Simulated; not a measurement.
# MnTlCl3: parallel and opposed starts

A self-consistent run ends on one state, which hangs on the start. Several orders of MnTlCl3 are therefore started and their energies compared.

Main program and level: unnamed code; PBEsol with U = 4 eV on Mn d; plane-wave spin-polarised DFT, collinear, PAW, self-consistent single point; PAW set soft_1.

## 1. The starting structure

The structure is cubic, space group Pm-3m (No. 221). Conventional cell: a = 5.069 Å, b = 5.069 Å, c = 5.069 Å, α = 90.00°, β = 90.00°, γ = 90.00°. Mn has 6 Cl at 2.53 Å nearest. Nearest to Tl lie 12 Cl at 3.58 Å. Cl has 2 Mn at 2.53 Å nearest. Farther neighbours and most contacts between anions are not listed.

## 2. Order 1, typed as ferro +

The first start has every moment pointing the same way.

input.yaml

```yaml
crystal:
  lattice:
    - [5.069273, 0.0, 0.0]
    - [0.0, 5.069273, 0.0]
    - [0.0, 0.0, 5.069273]
  atoms:
    - { symbol: Mn, position: [0.5, 0.5, 0.5], spin: 4.5 }
    - { symbol: Tl, position: [0.0, 0.0, 0.0] }
    - { symbol: Cl, position: [0.0, 0.5, 0.5] }
    - { symbol: Cl, position: [0.5, 0.5, 0.0] }
    - { symbol: Cl, position: [0.5, 0.0, 0.5] }
magnetization:
  spin_polarized: true
kpoints:
  mp_grid: { grid: [6, 6, 6] }
hamiltonian:
  xc: pbesol
  hubbard: { sites: [{ species: Mn, l: d, u_eff: 4.0 }] }
  pseudopotentials: { kind: paw, paw: { folder: soft_1 }, xc_functional: pbe }
scf:
  occupations: { method: fermi_dirac, width: 0.05 }
checkpoint:
  write: ground.run
  compress: false
  write_wavefunctions: false
  write_every: 100000
```

Started as:

```console
$ dft run input.yaml --threads 4 --pin off --max-ram 8192MiB --backend cpu --events-out ev --progress --plain --runs-dir out
```

Numbers of over 12 decimals in the logs are rounded to 6 here.

The program printed:

```text
Mn: projections on atomic orbitals take those of the free atom [Ne] 3s2 3p6 3d5 4s2, of charge +0.00 (hamiltonian.pseudopotentials.projection_atoms); the dataset's partial waves leave at most 9.1e-7 of an orbital's norm unspanned inside its sphere
Tl: projections on atomic orbitals take those of the free atom [Xe 4f14] 5d10 6s2 6p1, of charge +0.00 (hamiltonian.pseudopotentials.projection_atoms); the dataset's partial waves leave at most 3.1e-5 of an orbital's norm unspanned inside its sphere
Cl: projections on atomic orbitals take those of the free atom [Ne] 3s2 3p5, of charge +0.00 (hamiltonian.pseudopotentials.projection_atoms); the dataset's partial waves leave at most 1.3e-7 of an orbital's norm unspanned inside its sphere
Engine: dft, aarch64-unknown-linux-gnu
Pseudopotentials: kind: paw
Pseudopotential: Mn, paw, valence charge 15, recommended cutoff 420 eV (normal), soft_1/Mn.paw
Pseudopotential: Tl, paw, valence charge 13, recommended cutoff 420 eV (normal), soft_1/Tl.paw
Pseudopotential: Cl, paw, valence charge 7, recommended cutoff 420 eV (normal), soft_1/Cl.paw
Functional definition: PBEsol
  exchange = pbesol_x
  correlation = pbesol_c
Crystal: 5 atoms, lattice volume = 130.268 Å³
Basis set: ecut = 420 eV, 2517 PW (Γ)
Bands: 33, of which v1, the nominal top of the filled ones, is band 25 counted from 1 (24 counted from 0)
Symmetry: 48 space group operations
Space group: Pm-3m (ITA 221), of the structure as read, at distance tolerance 5.1e-5 Å
Magnetic group: BNS 221.92 (UNI 1594), of the structure as read, at distance tolerance 5.1e-5 Å
k-points: 20 of 216
Non-local potential: Mn, projectors of the file, l = 0: 3, l = 1: 2, l = 2: 3, l = 3: 1
Non-local potential: Tl, projectors of the file, l = 0: 2, l = 1: 2, l = 2: 2, l = 3: 1
Non-local potential: Cl, projectors of the file, l = 0: 2, l = 1: 2, l = 2: 1
PAW form: soft (Blöchl's): semilocal exchange-correlation on the pseudo side does not see the compensation charge
PAW frozen core: Mn, regenerated for the run's functional, and the local potential with it (the file was generated under x = pbe(κ = 0.804, μ = 0.219515), c = pbe(β = 0.066725))
PAW frozen core: Tl, regenerated for the run's functional, and the local potential with it (the file was generated under x = pbe(κ = 0.804, μ = 0.219515), c = pbe(β = 0.066725))
PAW frozen core: Cl, regenerated for the run's functional, and the local potential with it (the file was generated under x = pbe(κ = 0.804, μ = 0.219515), c = pbe(β = 0.066725))
PAW one-centre angular grid: Mn, 590 points (default); XC on 64 Gauss nodes
PAW one-centre angular grid: Tl, 590 points (default); XC on 64 Gauss nodes
PAW one-centre angular grid: Cl, 110 points (default); XC on 64 Gauss nodes
Initial density: superposition of atomic densities (chi_scale 0.1, normalization cell, long waves kept (reshape's long-wave potential 0.03 eV rms))
Starting moments: Σ|m| = 4.5 μB on 1 of 5 sites
Initial wavefunctions: pseudopotential atomic-orbital guess
Functional: x = pbesol(κ = 0.804, μ = 0.123457), c = pbesol(β = 0.046)
SCF iter   1: F=—  HF=-18356.040513 eV  |F-HF|=—  |Δ(HF+E_count)|=         —  Δρ=7.47e-2 (↑5.08e-2 ↓7.47e-2)  dr2=2.40e1  dr2_m=2.13e-1  M=4.838 μB ∫|m|=4.838 μB  β_m=0.30  ethr=3.10e-3  ⟨swp⟩=7.6  Hψ=5921  notcnv=0
preconditioner: auto → Kerker (q_TF=auto, 2.318 Å⁻¹)  [metal: Δε(μ)=0.100 eV  Ē_g=11.035 eV  σ=0.050 eV  W_gap=0.42  n_scr=26 (ndim 8)  ℏωp=20.8 eV  f_vac=0.006  D(μ)=3.47/eV (n_scr^D=26)]
spin=Collinear: Kerker preconditioning applied to the charge; magnetization (m = ρ↑ − ρ↓) channel mixes plain (no charge-response kernel on spin).
SCF iter   2: F=—  HF=-18353.190668 eV  |F-HF|=—  |Δ(HF+E_count)|=    2.85e0  Δρ=2.34e-2 (↑2.34e-2 ↓1.48e-2)  dr2=1.40e0  dr2_m=2.60e-1  M=5.000 μB ∫|m|=5.001 μB  β_m=1.00  ethr=3.10e-3  ⟨swp⟩=3.2  Hψ=3106  notcnv=0  defer=86
preconditioner: auto → Resta (q_TF=auto, 2.318 Å⁻¹)  ε∞=4.3  [insulator: Δε(μ)=2.026 eV  Ē_g=11.454 eV  σ=0.050 eV  W_gap=1.00  n_scr=26 (ndim 8)  ℏωp=20.8 eV  f_vac=0.006  D(μ)=0.00/eV (n_scr^D=0)  ε∞_Penn≈4.3]
spin=Collinear: Resta preconditioning applied to the charge; magnetization (m = ρ↑ − ρ↓) channel mixes plain (no charge-response kernel on spin).
SCF iter   3: F=—  HF=-18352.951481 eV  |F-HF|=—  |Δ(HF+E_count)|=   2.39e-1  Δρ=9.35e-3 (↑9.35e-3 ↓6.31e-3)  dr2=4.83e-1  dr2_m=9.03e-3  M=5.000 μB ∫|m|=5.000 μB  β_m=1.00  ethr=2.86e-3  ⟨swp⟩=2.7  Hψ=1987  notcnv=0  defer=87
SCF iter   4: F=—  HF=-18352.872487 eV  |F-HF|=—  |Δ(HF+E_count)|=   7.90e-2  Δρ=3.18e-3 (↑3.18e-3 ↓3.01e-3)  dr2=4.13e-2  dr2_m=1.78e-3  M=5.000 μB ∫|m|=5.000 μB  β_m=0.30  ethr=9.86e-4  ⟨swp⟩=3.0  Hψ=2805  notcnv=0  defer=91
Mixer restart at iter 4: flushing history
spin-set hold released at iteration 4 (site moments contracting): the magnetisation degrees of freedom join the quasi-Newton model from the next iteration; the mixer history was flushed
SCF iter   5: F=—  HF=-18352.933368 eV  |F-HF|=—  |Δ(HF+E_count)|=   6.09e-2  Δρ=2.34e-3 (↑2.34e-3 ↓2.32e-3)  dr2=2.45e-2  dr2_m=1.02e-3  M=5.000 μB ∫|m|=5.000 μB  β_m=0.65  ethr=8.42e-5  ⟨swp⟩=1.5  Hψ=1364  notcnv=0  defer=91
SCF iter   6: F=—  HF=-18352.996800 eV  |F-HF|=—  |Δ(HF+E_count)|=   6.34e-2  Δρ=7.53e-4 (↑7.53e-4 ↓4.51e-4)  dr2=1.84e-3  dr2_m=1.35e-4  M=5.000 μB ∫|m|=5.000 μB  β_m=0.64  ethr=4.99e-5  ⟨swp⟩=2.1  Hψ=2462  notcnv=0  defer=91
SCF iter   7: F=—  HF=-18352.996316 eV  |F-HF|=—  |Δ(HF+E_count)|=   4.84e-4  Δρ=3.11e-4 (↑3.11e-4 ↓2.78e-4)  dr2=6.63e-4  dr2_m=8.70e-6  M=5.000 μB ∫|m|=5.000 μB  β_m=0.73  ethr=3.75e-6  ⟨swp⟩=2.0  Hψ=2352  notcnv=0  defer=91
SCF iter   8: F=—  HF=-18352.996355 eV  |F-HF|=—  |Δ(HF+E_count)|=   3.97e-5  Δρ=8.65e-5 (↑8.65e-5 ↓8.35e-5)  dr2=8.03e-5  dr2_m=2.36e-7  M=5.000 μB ∫|m|=5.000 μB  β_m=0.83  ethr=1.35e-6  ⟨swp⟩=2.2  Hψ=1716  notcnv=0  defer=91
SCF iter   9: F=—  HF=-18352.996383 eV  |F-HF|=—  |Δ(HF+E_count)|=   2.72e-5  Δρ=2.70e-5 (↑2.61e-5 ↓2.70e-5)  dr2=4.92e-6  dr2_m=1.72e-8  M=5.000 μB ∫|m|=5.000 μB  β_m=0.90  ethr=1.64e-7  ⟨swp⟩=2.0  Hψ=1917  notcnv=0  defer=91
SCF iter  10: F=—  HF=-18352.996387 eV  |F-HF|=—  |Δ(HF+E_count)|=   4.27e-6  Δρ=5.77e-6 (↑5.77e-6 ↓4.18e-6)  dr2=1.45e-7  dr2_m=5.25e-9  M=5.000 μB ∫|m|=5.000 μB  β_m=0.95  ethr=1.00e-8  ⟨swp⟩=2.0  Hψ=1905  notcnv=0  defer=91
SCF iter  11: F=-18352.996387 eV  HF=-18352.996387 eV  |F-HF|=2.42e-8  |Δ(HF+E_count)|=   2.80e-7  Δρ=1.82e-6 (↑1.82e-6 ↓1.53e-6)  dr2=2.10e-8  dr2_m=1.14e-10  M=5.000 μB ∫|m|=5.000 μB  ethr=2.04e-10  ⟨swp⟩=3.0  Hψ=2765  notcnv=0
SCF 1 converged in 11 iterations: F = -18352.996387 eV  dr2 = 2.10e-8
  greatest PAW one-centre occupation: 1.000 electrons in one spin orbital (limit 2), on the Mn atom at site 0 (counted from 0), in its partial waves of l = 1
SCF converged after 11 iterations
Magnetization: 5.0000 μB (27.0000 up, 22.0000 down)
Absolute magnetization: 5.0004 μB (∫|ρ↑−ρ↓|, with the PAW one-centre terms)
Spin contamination: 0.0088 ħ² per cell (⟨S²⟩ above its minimum at these occupations)
Per-site moments (μB) at R_I (Å): [(4.492296, 1.04553755625), (0.00144774, 1.478613), (0.037756, 1.04553755625), (0.037756, 1.04553755625), (0.037756, 1.04553755625)]
Free energy (F): -18352.996387 eV
Harris-Foulkes:  -18352.996387 eV  (|F-HF|=2.42e-8)
Internal energy: -18352.996387 eV  (E = F + TS)
E sigma→0 (E₀):  -18352.996387 eV
Fermi energy:    5.775545 eV
--- Per-component energies (eV) ---
  E_band       = -478.660080
  E_kinetic    = 1031.365409
  E_local      = -4807.447437  (includes V_loc(G=0)·N_el)
  E_nonlocal   = 882.926395
  E_hartree    = 1816.713503
  E_xc         = -607.798128
  E_vxc        = -604.585768  (∫ρ·V_xc dr)
  E_hubbard    = 0.487460  (on-site DFT+U / exact-exchange correction)
  E_vhub       = -9.467430  (the Hubbard potential's part of the band-sum identity)
  E_paw        = -13264.565565  (= ΣΔE_a)
  E_vpaw       = -604.880480  (= ΣTr[D̂ρ^β])
  E_aug_tail   = 0.000400  (compensation charges beyond the density's cutoff)
  E_ewald      = -3405.121705
  E_core_change = 0.443280  (= ΣΔE_core)
  E_smearing   = -0.000000  (= −TS)
  E_closure    = 0.000000  (closes the sum)
  Σ components = -18352.996387   (vs F -18352.996387, Δ=0.00e0)
Occupation matrices written to <dir>
```

It took 3.5 s on 4 threads of Arm Neoverse V1, shared host; peak memory 0.53 GiB.

Site moment by atom:

```csv
atom,site moment (μB)
Mn1,4.49
Tl2,0.00
Cl3,0.04
Cl4,0.04
Cl5,0.04
```

The run ends ferromagnetic, with moments up to 4.49 μB.

## 3. Run 2 (antiferro q=(1/2,1/2,1/2) +−)

Wavevectors q are in fractions of the reciprocal vectors of the first cell as typed.

Opposed moments come next; the k mesh has the same density, so that energies compare.

The shells start from the occupation matrices of the lowest run so far, in the hope that the orders share one orbital state.

This order needs a doubled cell of 10 atoms.

input.yaml

```yaml
crystal:
  lattice:
    - [10.138546, 0.0, 0.0]
    - [5.069273, 5.069273, 0.0]
    - [5.069273, 0.0, 5.069273]
  atoms:
    - { symbol: Mn, position: [0.75, 0.5, 0.5], spin: 4.5 }
    - { symbol: Mn, position: [0.25, 0.5, 0.5], spin: -4.5 }
    - { symbol: Tl, position: [0.0, 0.0, 0.0] }
    - { symbol: Tl, position: [0.5, 0.0, 0.0] }
    - { symbol: Cl, position: [0.5, 0.5, 0.5] }
    - { symbol: Cl, position: [0.0, 0.5, 0.5] }
    - { symbol: Cl, position: [0.0, 0.5, 0.0] }
    - { symbol: Cl, position: [0.5, 0.5, 0.0] }
    - { symbol: Cl, position: [0.0, 0.0, 0.5] }
    - { symbol: Cl, position: [0.5, 0.0, 0.5] }
magnetization:
  spin_polarized: true
kpoints:
  mp_grid: { grid: [3, 6, 6] }
hamiltonian:
  xc: pbesol
  hubbard:
    occupation_matrices:
      a0_more:
        matrix:
          - [0.9929, 0.0, 0.0, 0.0, 0.0]
          - [0.0, 0.998, 0.0, 0.0, 0.0]
          - [0.0, 0.0, 0.998, 0.0, 0.0]
          - [0.0, 0.0, 0.0, 0.9929, 0.0]
          - [0.0, 0.0, 0.0, 0.0, 0.998]
      a0_less:
        matrix:
          - [0.0824, 0.0, 0.0, 0.0, 0.0]
          - [0.0, 0.0251, 0.0, 0.0, 0.0]
          - [0.0, 0.0, 0.0251, 0.0, 0.0]
          - [0.0, 0.0, 0.0, 0.0824, 0.0]
          - [0.0, 0.0, 0.0, 0.0, 0.0251]
    sites:
      - { site: 0, l: d, u_eff: 4.0, starting_ns: [{ spin: up, occupation_matrix: a0_more }, { spin: down, occupation_matrix: a0_less }] }
      - { site: 1, l: d, u_eff: 4.0, starting_ns: [{ spin: up, occupation_matrix: a0_less }, { spin: down, occupation_matrix: a0_more }] }
  pseudopotentials: { kind: paw, paw: { folder: soft_1 }, xc_functional: pbe }
scf:
  occupations: { method: fermi_dirac, width: 0.05 }
  lower_state_search: "off"
checkpoint:
  write: ground.run
  compress: false
  write_wavefunctions: false
  write_every: 100000
```

The program printed:

```text
[...]
Crystal: 10 atoms, lattice volume = 260.536 Å³
Basis set: ecut = 420 eV, 5029 PW (Γ)
Bands: 65, of which v1, the nominal top of the filled ones, is band 49 counted from 1 (48 counted from 0)
Symmetry: 48 space group operations
[...]
k-points: 10 of 108
[...]
Starting moments: Σ|m| = 9 μB on 2 of 10 sites
Starting magnetic order: antiferromagnet; a translation exchanges its spin sublattices: spin-degenerate at every k-point
[...]
SCF iter   1: F=—  HF=-36712.550240 eV  |F-HF|=—  |Δ(HF+E_count)|=         —  Δρ=6.26e-2 (↑6.26e-2 ↓6.26e-2)  dr2=4.59e1  dr2_m=3.78e-1  M=0.000 μB ∫|m|=7.788 μB  β_m=0.30  ethr=3.10e-3  ⟨swp⟩=6.4  Hψ=2511  notcnv=0  defer=18
[...]
SCF iter  11: F=-36706.046553 eV  HF=-36706.046553 eV  |F-HF|=3.49e-8  |Δ(HF+E_count)|=   3.02e-7  Δρ=1.65e-6 (↑1.65e-6 ↓1.65e-6)  dr2=2.92e-8  dr2_m=1.24e-10  M=0.000 μB ∫|m|=9.640 μB  ethr=1.02e-10  ⟨swp⟩=3.0  Hψ=1394  notcnv=0
SCF 1 converged in 11 iterations: F = -36706.046553 eV  dr2 = 2.92e-8
[...]
SCF converged after 11 iterations
Magnetization: 0.0000 μB (49.0000 up, 49.0000 down)
Absolute magnetization: 9.6448 μB (∫|ρ↑−ρ↓|, with the PAW one-centre terms)
[...]
Per-site moments (μB) at R_I (Å): [(4.449236, 1.04553755625), (-4.449236, 1.04553755625), (-5.333869731067681e-16, 1.478613), (5.333869731067678e-16, 1.478613), (1.6604781306420057e-16, 1.04553755625), (-1.4113876307296368e-19, 1.045538), (-2.5359493809175463e-17, 1.04553755625), (2.5359493809175466e-17, 1.04553755625), (1.4087543636277858e-17, 1.04553755625), (-1.408754363627785e-17, 1.04553755625)]
Free energy (F): -36706.046553 eV
[...]
Internal energy: -36706.046553 eV  (E = F + TS)
E sigma→0 (E₀):  -36706.046553 eV
Fermi energy:    5.593157 eV
[...]
--- Specified on-site occupations, and those of the state reported ---
  electrons in the specified blocks: 10.4398 specified, 10.4818 found
  site 1 (l=d) ↑: largest change of an orbital's occupation 0.0102; electrons 0.2401 specified, 0.2622 found; spectral distance 0.0145
  site 0 (l=d) ↓: largest change of an orbital's occupation 0.0102; electrons 0.2401 specified, 0.2622 found; spectral distance 0.0145
[...]
Occupation matrices written to <dir>
```

Wall time 4.1 s (4 threads); peak memory 0.91 GiB.

Site moment by atom:

```csv
atom,site moment (μB)
Mn1,4.45
Mn2,-4.45
Tl3,0.00
Tl4,0.00
Cl5,0.00
Cl6,0.00
Cl7,0.00
Cl8,0.00
Cl9,0.00
Cl10,0.00
```

The run ends antiferromagnetic, with moments up to 4.45 μB, 5.38 meV an atom below the first run in free energy.

## 4. Order 3, typed as antiferro q=(0,0,1/2) +−

The density is converged from the given moments; the state reached depends on that start.

The shells start from the occupation matrices of the lowest run so far, in the hope that the orders share one orbital state.

The cell is doubled to 10 atoms to hold this order.

This run holds the same structure in another cell (a 10.139 → 5.069 Å, b 7.169 → 5.069 Å, c 7.169 → 10.139 Å, α 60.0 → 90.0°, β 45.0 → 90.0°, γ 45.0 → 90.0°).

input.yaml

```yaml
crystal:
  lattice:
    - [5.069273, 0.0, 0.0]
    - [0.0, 5.069273, 0.0]
    - [0.0, 0.0, 10.138546]
  atoms:
    - { symbol: Mn, position: [0.5, 0.5, 0.25], spin: 4.5 }
    - { symbol: Mn, position: [0.5, 0.5, 0.75], spin: -4.5 }
    - { symbol: Tl, position: [0.0, 0.0, 0.0] }
    - { symbol: Tl, position: [0.0, 0.0, 0.5] }
    - { symbol: Cl, position: [0.0, 0.5, 0.25] }
    - { symbol: Cl, position: [0.0, 0.5, 0.75] }
    - { symbol: Cl, position: [0.5, 0.5, 0.0] }
    - { symbol: Cl, position: [0.5, 0.5, 0.5] }
    - { symbol: Cl, position: [0.5, 0.0, 0.25] }
    - { symbol: Cl, position: [0.5, 0.0, 0.75] }
magnetization:
  spin_polarized: true
kpoints:
  mp_grid: { grid: [6, 6, 3] }
hamiltonian:
  xc: pbesol
  hubbard:
    occupation_matrices:
      a0_more:
        matrix:
          - [0.9921, 0.0, 0.0, 0.0, 0.0]
          - [0.0, 0.998, 0.0, 0.0, 0.0]
          - [0.0, 0.0, 0.998, 0.0, 0.0]
          - [0.0, 0.0, 0.0, 0.9921, 0.0]
          - [0.0, 0.0, 0.0, 0.0, 0.998]
      a0_less:
        matrix:
          - [0.0926, 0.0, 0.0, 0.0, 0.0]
          - [0.0, 0.0257, 0.0, 0.0, 0.0]
          - [0.0, 0.0, 0.0257, 0.0, 0.0]
          - [0.0, 0.0, 0.0, 0.0926, 0.0]
          - [0.0, 0.0, 0.0, 0.0, 0.0257]
    sites:
      - { site: 0, l: d, u_eff: 4.0, starting_ns: [{ spin: up, occupation_matrix: a0_more }, { spin: down, occupation_matrix: a0_less }] }
      - { site: 1, l: d, u_eff: 4.0, starting_ns: [{ spin: up, occupation_matrix: a0_less }, { spin: down, occupation_matrix: a0_more }] }
  pseudopotentials: { kind: paw, paw: { folder: soft_1 }, xc_functional: pbe }
scf:
  occupations: { method: fermi_dirac, width: 0.05 }
  lower_state_search: "off"
checkpoint:
  write: ground.run
  compress: false
  write_wavefunctions: false
  write_every: 100000
```

The program printed:

```text
[...]
Crystal: 10 atoms, lattice volume = 260.536 Å³
Basis set: ecut = 420 eV, 5077 PW (Γ)
Bands: 65, of which v1, the nominal top of the filled ones, is band 49 counted from 1 (48 counted from 0)
Symmetry: 16 space group operations
[...]
k-points: 20 of 108
[...]
Starting moments: Σ|m| = 9 μB on 2 of 10 sites
[...]
Free energy (F): -36706.016260 eV
[...]
Internal energy: -36706.016260 eV  (E = F + TS)
E sigma→0 (E₀):  -36706.016260 eV
Fermi energy:    5.980558 eV
[...]
--- Specified on-site occupations, and those of the state reported ---
  electrons in the specified blocks: 10.4810 specified, 10.4570 found
[...]
Occupation matrices written to <dir>
[key lines of the parts left out:]
SCF converged after 13 iterations
Magnetization: 0.0000 μB (49.0000 up, 49.0000 down)
```

Elapsed: 10 s, on 4 threads; peak memory 1.1 GiB; 39 s of CPU time.

Site moment by atom:

```csv
atom,site moment (μB)
Mn1,4.48
Mn2,-4.48
Tl3,0.00
Tl4,0.00
Cl5,0.03
Cl6,-0.03
Cl7,0.00
Cl8,0.00
Cl9,0.03
Cl10,-0.03
```

The run ends antiferromagnetic, with moments up to 4.48 μB, 2.35 meV an atom below the first run in free energy.

(Part 1 of 2 ends here.)

[Logs and program files are shortened in this print: banners, set-up blocks, solver, clock and traceback lines can be left out without a mark of their own.]

[Logs are printed without paths, hosts, clocks, repeated set-up lines and the standing remarks that a program may print on its own settings, such as how far it seeks lower states.]

[Hosts, paths, dates, database ids (printed as entryN), source tags and the programs' standing remarks are cut or masked in the printed files.]

[Where a cell is said to come from a database of computed structures, the database is the Materials Project.]
